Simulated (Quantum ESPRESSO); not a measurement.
Consider RbHO (P2_1/m).

```cif
data_structure
_symmetry_space_group_name_H-M 'P 1'
_symmetry_Int_Tables_number 1
_cell_length_a 4.1724
_cell_length_b 4.1562
_cell_length_c 5.9525
_cell_angle_alpha 90.000
_cell_angle_beta 104.155
_cell_angle_gamma 90.000
_cell_volume 100.09
loop_
_atom_site_label
_atom_site_type_symbol
_atom_site_fract_x
_atom_site_fract_y
_atom_site_fract_z
_atom_site_occupancy
Rb1 Rb 0.82666 0.75000 0.71172 1
Rb2 Rb 0.17334 0.25000 0.28828 1
O3 O 0.67096 0.75000 0.23011 1
O4 O 0.32904 0.25000 0.76989 1
H5 H 0.52215 0.75000 0.07765 1
H6 H 0.47785 0.25000 0.92235 1
```

Absorber: atom 3, with 1 H at 0.97 Å, 1 Rb at 2.78 Å, 4 Rb at 2.91 to 3.02 Å and 1 Rb at 3.31 Å (7-fold, site symmetry m). Method: Quantum ESPRESSO XSpectra, PBEsol, full core hole (charged cell), 12-atom cell with 5.9 Å between holes, 4×4×4 k points, dipole transitions, Lorentzian half width 0.3 eV up to 4 eV, rising linearly to 2.5 eV at 25 eV (counted from xe0, 1.2 eV below the zero used here).

Predict the near-edge structure at the O K edge.

Main maxima up to 24 eV above the zero (height): 1.2 eV (2.14), 3.2 eV (1.56), 5.7 eV (1.40) and 15.6 eV (0.92). A K edge sees empty p states on the absorber. The total-energy difference plus the lowest empty eigenvalue puts the zero at 536.83 eV. One term is added: -8.91 eV, since the hole is spin-paired here and a spin-polarised one costs that much less in the free atom (computed apart). The photon energy is then 527.92 eV. The functional and the charged cell's background leave an error in such absolute values: in the free atom PBEsol prices this hole 2.1 eV below PBE (computed apart), and PBE is itself good to a few eV.

The O K spectrum (energy from the lowest empty level; intensity scaled to a mean of 1 over the first 20 eV; the points at xe0, where the cut of filled states can leave a spike, are interpolated; polarised curves are means over the symmetry-equivalent atoms):

```
E (eV)  isotropic  ε ∥ x  ε ∥ y  ε ∥ z
  -2.0       0.05   0.04   0.02   0.09
  -1.5       0.07   0.05   0.03   0.12
  -1.0       0.09   0.06   0.03   0.18
  -0.5       0.14   0.10   0.04   0.29
   0.0       0.29   0.18   0.06   0.62
   0.5       0.76   0.45   0.10   1.72
   1.0       1.82   1.02   0.15   4.27
   1.5       1.49   0.86   0.20   3.42
   2.0       0.82   0.62   0.43   1.42
   2.5       1.48   1.25   1.23   1.95
   3.0       1.54   1.60   1.52   1.51
   3.5       1.43   1.44   1.31   1.54
   4.0       1.26   1.14   1.14   1.49
   4.5       1.05   0.88   0.92   1.35
   5.0       1.13   1.07   0.90   1.42
   5.5       1.35   1.34   1.11   1.60
   6.0       1.37   1.29   1.19   1.64
   6.5       1.23   1.12   1.09   1.49
   7.0       1.12   1.02   0.99   1.36
   7.5       1.06   0.99   0.84   1.35
   8.0       1.08   1.05   0.73   1.46
   8.5       1.07   1.03   0.66   1.52
   9.0       0.98   0.91   0.61   1.43
   9.5       0.89   0.81   0.59   1.27
  10.0       0.83   0.75   0.60   1.13
  10.5       0.80   0.72   0.66   1.03
  11.0       0.80   0.70   0.72   0.98
  11.5       0.80   0.69   0.76   0.96
  12.0       0.81   0.70   0.78   0.94
  12.5       0.81   0.72   0.78   0.93
  13.0       0.81   0.74   0.77   0.93
  13.5       0.82   0.77   0.78   0.93
  14.0       0.85   0.81   0.80   0.93
  14.5       0.88   0.85   0.83   0.95
  15.0       0.90   0.89   0.84   0.97
  15.5       0.91   0.91   0.85   0.99
  16.0       0.91   0.90   0.83   0.99
  16.5       0.88   0.86   0.80   0.98
  17.0       0.85   0.82   0.77   0.95
  17.5       0.81   0.78   0.74   0.92
  18.0       0.79   0.75   0.72   0.89
  18.5       0.76   0.73   0.71   0.85
  19.0       0.75   0.72   0.70   0.83
  19.5       0.74   0.71   0.70   0.80
  20.0       0.73   0.71   0.70   0.79
  20.5       0.73   0.70   0.71   0.77
  21.0       0.73   0.71   0.72   0.76
  21.5       0.73   0.71   0.72   0.75
  22.0       0.73   0.71   0.73   0.74
  22.5       0.72   0.72   0.73   0.72
  23.0       0.72   0.72   0.73   0.71
  23.5       0.72   0.72   0.73   0.70
  24.0       0.71   0.71   0.72   0.69
  24.5       0.70   0.71   0.72   0.69
  25.0       0.69   0.70   0.71   0.68
  25.5       0.69   0.69   0.70   0.67
  26.0       0.68   0.68   0.68   0.66
  26.5       0.67   0.67   0.67   0.66
  27.0       0.66   0.66   0.66   0.65
  27.5       0.65   0.66   0.64   0.64
  28.0       0.64   0.65   0.63   0.63
  28.5       0.63   0.64   0.62   0.62
  29.0       0.62   0.63   0.61   0.61
  29.5       0.61   0.62   0.60   0.60
  30.0       0.60   0.61   0.59   0.59
  30.5       0.59   0.61   0.58   0.58
  31.0       0.58   0.60   0.57   0.58
  31.5       0.58   0.60   0.57   0.57
  32.0       0.58   0.59   0.57   0.57
```

The holes are only 5.9 Å apart, so the shape is probably not converged with cell size; no larger cell was run here. Lifetime broadening is put in by hand, and intensities beyond about 20 eV depend on it and on the partial waves; weight that the partial waves miss at high energy is lost. The structure is a computed Materials Project entry and may be a hypothetical form.

What the underlying runs cost (PBEsol, RbHO, cutoff 50 Ry), on shared hosts:

| program | run | atoms | k-mesh | core hole | hardware | wall time |
| --- | --- | --- | --- | --- | --- | --- |
| Quantum ESPRESSO's pw.x | SCF | 6 | 7×7×5 | – | 4 MPI ranks of Intel Xeon Platinum 8259CL at 2.50GHz (Skylake/Cascade Lake) | 52 s |
| Quantum ESPRESSO's pw.x | SCF | 12 | 3×3×3 | FCH | 4 MPI ranks of Intel Xeon Platinum 8259CL at 2.50GHz (Skylake/Cascade Lake) | 53 s |
| Quantum ESPRESSO's xspectra.x | a stored spectrum broadened anew | 12 | 4×4×4 | FCH | 1 thread of Intel Xeon Platinum 8259CL at 2.50GHz (Skylake/Cascade Lake) | 4.7 s |

Each time is that of one step. Some steps read the files of earlier runs, which need not all be listed here.

[Banner, clock and machine lines of the logs are left out without a mark of their own.]

[Logs are printed without paths, hosts, clocks, repeated set-up lines and the standing remarks that a program may print on its own settings, such as how far it seeks lower states.]

[Hosts, paths, dates, database ids (printed as entryN), source tags and the programs' standing remarks are cut or masked in the printed files.]

[Lists of maxima count a maximum above −3 eV only where it reaches 4 % of the highest in the window and stands out from its surroundings by 2 % of it (1.5 % where it reaches 55 %); shoulders and weaker maxima are passed over, and of the rest the first, up to two pre-edge ones and the few strongest are named.]

[This study's Quantum ESPRESSO runs used version 7.5.]
